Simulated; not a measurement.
## LiF (Griceite): the PBE gap against the wavefunction cutoff

Aim: see how gap, energy and time of LiF (Griceite) follow the wavefunction cutoff.

Calculated with an electronic-structure code; DFT, PBE, plane waves, PAW; PAW set soft_1.

### 1. The structure

Symmetry: Fm-3m, No. 225, cubic system. The conventional cell has a = 4.028 Å, b = 4.028 Å, c = 4.028 Å, α = 90.00°, β = 90.00°, γ = 90.00°. Nearest to Li lie 6 F at 2.01 Å. Nearest to F lie 6 Li at 2.01 Å. Farther neighbours and most contacts between anions are not listed.

The cell and positions come from the Crystallography Open Database and are kept as given unless a step says otherwise.

### 2. Wavefunction cutoff: 190 eV

input.yaml reads:

```yaml
crystal:
  lattice:
    - [0.0, 2.014, 2.014]
    - [2.014, 0.0, 2.014]
    - [2.014, 2.014, 0.0]
  atoms:
    - { symbol: Li, position: [0.0, 0.0, 0.0] }
    - { symbol: F, position: [0.5, 0.5, 0.5] }
kpoints:
  mp_grid: { grid: [10, 10, 10] }
  band_path:
    path:
      - [0.0, 0.0, 0.0]
      - [0.5, 0.0, 0.5]
      - [0.625, 0.25, 0.625]
      - [0.375, 0.375, 0.75]
      - [0.5, 0.5, 0.5]
      - [0.5, 0.25, 0.75]
      - [0.075, 0.075, 0.15]
    npoints: 1
hamiltonian:
  xc: pbe
  pseudopotentials: { kind: paw, paw: { folder: soft_1 } }
scf:
  occupations: { method: fermi_dirac, width: 0.02 }
  n_extra_bands: 4
  max_iter: 80
output:
  eigenvalues: true
basis:
  ecutwfc: 190.0
```

Started as:

```
> dft run input.yaml --threads 3 --pin off --max-ram 92160MiB --backend cuda --events-out ev --progress --plain --runs-dir out --devices 1 --max-vram 13GiB
```

Numbers of over 12 decimals in the logs are rounded to 6 here.

The log of the run:

```text
Warning: basis.ecutwfc = 190 eV is below the records' recommended 420 eV, and the density's cutoff is lower with it unless basis.ecutrho_ratio is high enough to keep the records' density cutoff: compare with a run at a higher cutoff
Warning: basis.ecutrho_ratio 4 (ecutrho = 760 eV, dense FFT grid 15×15×15): the grid does not resolve the core-correction charge of F (measure 0.11 e/Å^2.5); warned from 0.08. The energy and each atom's force then go with where the atoms sit on the grid: [figures from the program's tests cut] If this deck is also warned that a cutoff or its ratio is below what is recommended, mend that before anything below. First try basis.xc_grid, which is 1 on this run (the dense grid itself), where it is not refused (2, then 3). Above 1 the core-correction charge is laid on the exchange–correlation grid, and this warning is never given, whether or not the level is enough: [rest of the remark cut]
scf.n_extra_bands = 4 over 5 filled bands (N_el = 10.0): the run solves 9 bands
GPUs: using 1 of 1 available (devices: 1).
Engine: dft, x86_64-unknown-linux-gnu
Pseudopotentials: kind: paw
Pseudopotential: Li, paw, valence charge 3, recommended cutoff 420 eV (normal), soft_1/Li.paw
Pseudopotential: F, paw, valence charge 7, recommended cutoff 420 eV (normal), soft_1/F.paw
Functional definition: PBE
  parameter kappa = 0.804
  parameter beta = 0.066725
  exchange = pbe_x(kappa = kappa, mu = beta*pi^2/3)
  correlation = pbe_c(beta = beta)
device memory: the entry about to start is reckoned to put 0.9 GiB on a device that reports 56.9 GiB free (of which the cap on the GPU budget leaves the run 13.0 GiB)
GPU FFT provider: cuFFT
GPU libraries: cuBLAS 13.8.2, cuFFT 12.4.0, cuSOLVER 12.3.4
Crystal: 2 atoms, lattice volume = 16.338 Å³
Basis set: ecut = 190 eV, 113 PW (Γ)
Bands: 9, of which v1, the nominal top of the filled ones, is band 5 counted from 1 (4 counted from 0)
Symmetry: 48 space group operations
Space group: Fm-3m (ITA 225), of the structure as read, at distance tolerance 2.5e-5 Å
k-points: 47 of 1000
Non-local potential: Li, projectors of the file, l = 0: 3, l = 1: 2, l = 2: 1
Non-local potential: F, projectors of the file, l = 0: 2, l = 1: 2, l = 2: 1
PAW form: soft (Blöchl's): semilocal exchange-correlation on the pseudo side does not see the compensation charge
PAW one-centre angular grid: Li, 110 points (default); XC on 96 Gauss nodes
PAW one-centre angular grid: F, 110 points (default); XC on 64 Gauss nodes
Initial density: superposition of atomic densities (chi_scale 0.1, normalization cell, long waves kept (reshape's long-wave potential 0.00 eV rms))
Initial wavefunctions: pseudopotential atomic-orbital guess
GPU buffer pool allocated for 3375 grid points (all kernels)
GPU transforms: local potential and band sums: pruned to the plane-wave sphere, on 15×15×15
Functional: x = pbe(κ = 0.804, μ = 0.219515), c = pbe(β = 0.066725)
SCF iter   1: F=—  HF=-1006.986153 eV  |F-HF|=—  |Δ(HF+E_count)|=         —  Δρ=2.49e-1  dr2=3.85e0  ethr=3.10e-3  ⟨swp⟩=4.8  Hψ=2575  notcnv=0
preconditioner: auto → none  [insulator: Δε(μ)=6.608 eV  Ē_g=21.316 eV  σ=0.020 eV  W_gap=1.00  n_scr=0 (ndim 8)  ℏωp=26.0 eV  f_vac=0.000  D(μ)=0.00/eV (n_scr^D=0)  ε∞_Penn≈2.5]
SCF iter   2: F=—  HF=-1005.897061 eV  |F-HF|=—  |Δ(HF+E_count)|=    1.09e0  Δρ=9.27e-2  dr2=4.56e-1  ethr=3.10e-3  ⟨swp⟩=2.0  Hψ=1175  notcnv=0
SCF iter   3: F=—  HF=-1005.765764 eV  |F-HF|=—  |Δ(HF+E_count)|=   1.31e-1  Δρ=8.09e-3  dr2=3.94e-3  ethr=3.10e-3  ⟨swp⟩=2.3  Hψ=775  notcnv=0
SCF iter   4: F=—  HF=-1005.766331 eV  |F-HF|=—  |Δ(HF+E_count)|=   5.67e-4  Δρ=1.22e-3  dr2=1.78e-4  ethr=3.94e-5  ⟨swp⟩=2.0  Hψ=803  notcnv=0
SCF iter   5: F=—  HF=-1005.766291 eV  |F-HF|=—  |Δ(HF+E_count)|=   3.97e-5  Δρ=2.41e-4  dr2=9.23e-6  ethr=1.78e-6  ⟨swp⟩=1.8  Hψ=549  notcnv=0
SCF iter   6: F=—  HF=-1005.766280 eV  |F-HF|=—  |Δ(HF+E_count)|=   1.09e-5  Δρ=6.31e-6  dr2=6.65e-9  ethr=1.00e-9  ⟨swp⟩=1.1  Hψ=1199  notcnv=0
SCF iter   7: F=-1005.766280 eV  HF=-1005.766280 eV  |F-HF|=5.21e-11  |Δ(HF+E_count)|=  4.27e-10  Δρ=1.08e-6  dr2=1.21e-10  ethr=6.65e-11  ⟨swp⟩=1.0  Hψ=1240  notcnv=0
SCF 1 converged in 7 iterations: F = -1005.766280 eV  dr2 = 1.21e-10
[...]
device memory: the entry about to start is reckoned to put 0.6 GiB on a device that reports 57.9 GiB free (of which the cap on the GPU budget leaves the run 13.0 GiB)
NSCF: frozen V_eff on 7 k-points
SCF converged after 7 iterations
Free energy (F): -1005.766280 eV
Harris-Foulkes:  -1005.766280 eV  (|F-HF|=5.21e-11)
Internal energy: -1005.766280 eV  (E = F + TS)
E sigma→0 (E₀):  -1005.766280 eV
Fermi energy:    5.400235 eV
--- Per-component energies (eV) ---
  E_band       = -123.220857
  E_kinetic    = 242.280202
  E_local      = -633.014511  (includes V_loc(G=0)·N_el)
  E_nonlocal   = 43.361168
  E_hartree    = 213.678597
  E_xc         = -94.930746
  E_vxc        = -121.969851  (∫ρ·V_xc dr)
  E_paw        = -220.023207  (= ΣΔE_a)
  E_vpaw       = -81.247226  (= ΣTr[D̂ρ^β])
  E_aug_tail   = 0.011903  (compensation charges beyond the density's cutoff)
  E_ewald      = -557.129686
  E_smearing   = -0.000000  (= −TS)
  E_closure    = 0.000000  (closes the sum)
  Σ components = -1005.766280   (vs F -1005.766280, Δ=0.00e0)
--- Band table (eV; the first three rows and the last of 47) ---
  k-point 0: bands = ["-40.2671", "-20.6951", "-0.0700", "-0.0700", "-0.0700", "9.7043", "24.9090", "24.9090", "24.9090"]
  k-point 1: bands = ["-40.2387", "-20.5788", "0.0792", "0.0792", "0.2053", "10.1637", "22.3540", "23.7218", "23.7218"]
  k-point 2: bands = ["-40.1847", "-20.3280", "0.2161", "0.5876", "0.5876", "10.9878", "20.0078", "22.2778", "22.2778"]
  k-point 46: bands = ["-40.1729", "-20.0405", "-1.9584", "-1.3175", "-0.2667", "15.5939", "16.0623", "18.3570", "20.7445"]
```

It took 5 s on 1 × NVIDIA H100 80GB HBM3 (shared by 6 runs) with 3 threads of AMD EPYC 7R13 (Zen 3), shared host; peak memory 0.85 GiB.

Reading the cycles: dr2 is the Hartree energy of the density residual (eV), the measure of convergence; HF is the Harris–Foulkes estimate of the energy, which meets the free energy F at convergence.

Numbers from this step:

```yaml
gap: 8.650 eV
valence_top_at: L
conduction_bottom_at: Γ
least_direct_gap: 9.774 eV
```

The gap is indirect, with the least direct gap 1.12 eV higher.

### 3. Wavefunction cutoff: 290 eV

input.yaml, as its differences from that of step 2:

```diff
@@ -24,3 +24,3 @@
 scf:
-  occupations: { method: fermi_dirac, width: 0.02 }
+  occupations: { method: fixed }
   n_extra_bands: 4
@@ -30,2 +30,2 @@
 basis:
-  ecutwfc: 190.0
+  ecutwfc: 290.0
```

The log of the run:

```text
[...]
GPUs: using 1 of 1 available (devices: 1).
[...]
GPU FFT provider: cuFFT
GPU libraries: cuBLAS 13.8.2, cuFFT 12.4.0, cuSOLVER 12.3.4
Crystal: 2 atoms, lattice volume = 16.338 Å³
Basis set: ecut = 290 eV, 169 PW (Γ)
Bands: 9, of which v1, the nominal top of the filled ones, is band 5 counted from 1 (4 counted from 0)
Symmetry: 48 space group operations
[...]
k-points: 47 of 1000
[...]
SCF 1 converged in 6 iterations: F = -1015.558521 eV  dr2 = 4.57e-8
[...]
NSCF: frozen V_eff on 7 k-points
SCF converged after 6 iterations
Free energy (F): -1015.558521 eV
[...]
Internal energy: -1015.558521 eV  (E = F + TS)
E sigma→0 (E₀):  -1015.558521 eV
Fermi energy:    0.959601 eV
[...]
--- Band table (eV; the first three rows and the last of 47) ---
[...]
```

The job ended after 6.7 s (1 × NVIDIA H100 80GB HBM3 (shared by 6 runs) with 3 threads; peak memory 0.84 GiB; 3.7 s of CPU time).

Numbers from this step:

| Quantity | Value |
| --- | --- |
| gap | 9.070 eV |
| valence top at | Γ |
| conduction bottom at | Γ |
| least direct gap | 9.070 eV |

The gap is 9.070 eV, +0.420 eV from the run before at this level.

### 4. Wavefunction cutoff: 420 eV (the default)

input.yaml, the sections that differ from step 3:

```yaml
kpoints:
  mp_grid: { grid: [10, 10, 10] }
  band_path:
    path:
      - [[0.0, 0.0, 0.0], [0.5, 0.0, 0.5], [0.625, 0.25, 0.625]]
      - [[0.375, 0.375, 0.75], [0.0, 0.0, 0.0], [0.5, 0.5, 0.5], [0.5, 0.25, 0.75], [0.5, 0.0, 0.5]]
    npoints: 10
scf:
  occupations: { method: fermi_dirac, width: 0.02 }
  n_extra_bands: 4
output:
  eigenvalues: true
  write_density: true
  write_potential: true
  elf: true
  volumetric_format: npy
# crystal, hamiltonian: as in step 3
# basis: removed
```

The log of the run:

```text
[...]
GPUs: using 1 of 1 available (devices: 1).
[...]
GPU FFT provider: cuFFT
GPU libraries: cuBLAS 13.8.2, cuFFT 12.4.0, cuSOLVER 12.3.4
Crystal: 2 atoms, lattice volume = 16.338 Å³
Basis set: ecut = 420 eV, 331 PW (Γ)
Bands: 9, of which v1, the nominal top of the filled ones, is band 5 counted from 1 (4 counted from 0)
Symmetry: 48 space group operations
[...]
k-points: 47 of 1000
[...]
SCF 1 converged in 7 iterations: F = -1016.173307 eV  dr2 = 2.00e-10
[...]
NSCF: frozen V_eff on 62 k-points, pencils in batches of 32, up to order 44
SCF converged after 7 iterations
Free energy (F): -1016.173307 eV
[...]
Internal energy: -1016.173307 eV  (E = F + TS)
E sigma→0 (E₀):  -1016.173307 eV
Fermi energy:    5.540077 eV
[...]
--- Band table (eV; the first three rows and the last of 47) ---
[...]
```

Elapsed: 4.8 s, on 1 × NVIDIA H100 80GB HBM3 (shared by 6 runs) with 3 threads; peak memory 0.89 GiB.

This step gave:

```yaml
gap: 9.094 eV
valence_top_at: k = (0.075, 0.075, 0.150)
conduction_bottom_at: Γ
least_direct_gap: 9.095 eV
```

The gap is 9.094 eV, +0.024 eV from the run before at this level.

### 5. Wavefunction cutoff: 630 eV

input.yaml, the sections that differ from step 4:

```yaml
kpoints:
  mp_grid: { grid: [10, 10, 10] }
  band_path:
    path:
      - [0.0, 0.0, 0.0]
      - [0.5, 0.0, 0.5]
      - [0.625, 0.25, 0.625]
      - [0.375, 0.375, 0.75]
      - [0.5, 0.5, 0.5]
      - [0.5, 0.25, 0.75]
      - [0.075, 0.075, 0.15]
    npoints: 1
scf:
  occupations: { method: fixed }
  n_extra_bands: 4
  max_iter: 80
basis:
  ecutwfc: 630.0
# crystal, hamiltonian, output: as in step 4
```

The log of the run:

```text
[...]
GPUs: using 1 of 1 available (devices: 1).
[...]
GPU FFT provider: cuFFT
GPU libraries: cuBLAS 13.8.2, cuFFT 12.4.0, cuSOLVER 12.3.4
Crystal: 2 atoms, lattice volume = 16.338 Å³
Basis set: ecut = 630 eV, 561 PW (Γ)
Bands: 9, of which v1, the nominal top of the filled ones, is band 5 counted from 1 (4 counted from 0)
Symmetry: 48 space group operations
[...]
k-points: 47 of 1000
[...]
SCF 1 converged in 7 iterations: F = -1016.176874 eV  dr2 = 2.00e-10
[...]
SCF converged after 7 iterations
Free energy (F): -1016.176874 eV
[...]
Internal energy: -1016.176874 eV  (E = F + TS)
E sigma→0 (E₀):  -1016.176874 eV
Fermi energy:    0.962283 eV
[...]
--- Band table (eV; the first three rows and the last of 47) ---
[...]
```

The job ended after 6.4 s (1 × NVIDIA H100 80GB HBM3 (shared by 6 runs) with 3 threads; peak memory 0.86 GiB; 5.3 s of CPU time).

Numbers from this step:

```
gap                  : 9.090 eV
valence top at       : k = (0.075, 0.075, 0.150)
conduction bottom at : Γ
least direct gap     : 9.091 eV
```

The gap is 9.090 eV, −0.004 eV from the run before at this level.

### 6. The series

Differences are against the last row; a negative gap means that bands overlap, and a run with a band path holds that path's time. Times are wall times on 1 × NVIDIA H100 80GB HBM3 (shared by 6 runs) with 3 threads of AMD EPYC 7R13 (Zen 3), shared host, good to a factor of about two.

| wavefunction cutoff | gap (eV) | direct gap (eV) | gap error (eV) | energy error (meV/atom) | irreducible k | time |
| --- | --- | --- | --- | --- | --- | --- |
| 190 eV | 8.650 | 9.774 | −0.441 | +5205.3 | 47 | 5 s |
| 290 eV | 9.070 | 9.070 | −0.020 | +309.2 | 47 | 6.7 s |
| 420 eV | 9.094 | 9.095 | +0.004 | +1.8 | 47 | 4.8 s |
| 630 eV | 9.090 | 9.091 | +0.000 | +0.0 | 47 | 6.4 s |

### 7. Summary of results

```json
{
 "190 eV": "8.650 eV",
 "290 eV": "9.070 eV",
 "420 eV": "9.094 eV",
 "630 eV": "9.090 eV"
}
```

**Reading.** The gap holds to 0.02 eV from 420 eV on. At 190 eV the gap is off by −0.441 eV and the energy by +5205 meV/atom.

[Paths, hosts, dates, memory and timing lines, banners, echoed tables and standing remarks are left out of the program output.]

[Logs are printed without paths, hosts, clocks, repeated set-up lines and the standing remarks that a program may print on its own settings, such as how far it seeks lower states.]

[Runs of the session that timed out or met a known fault of the program may be left out.]

[Cells called generated may have been cut or substituted from an entry of the Crystallography Open Database or the Materials Project.]

[Hosts, paths, dates, database ids (printed as entryN), source tags and the programs' standing remarks are cut or masked in the printed files.]
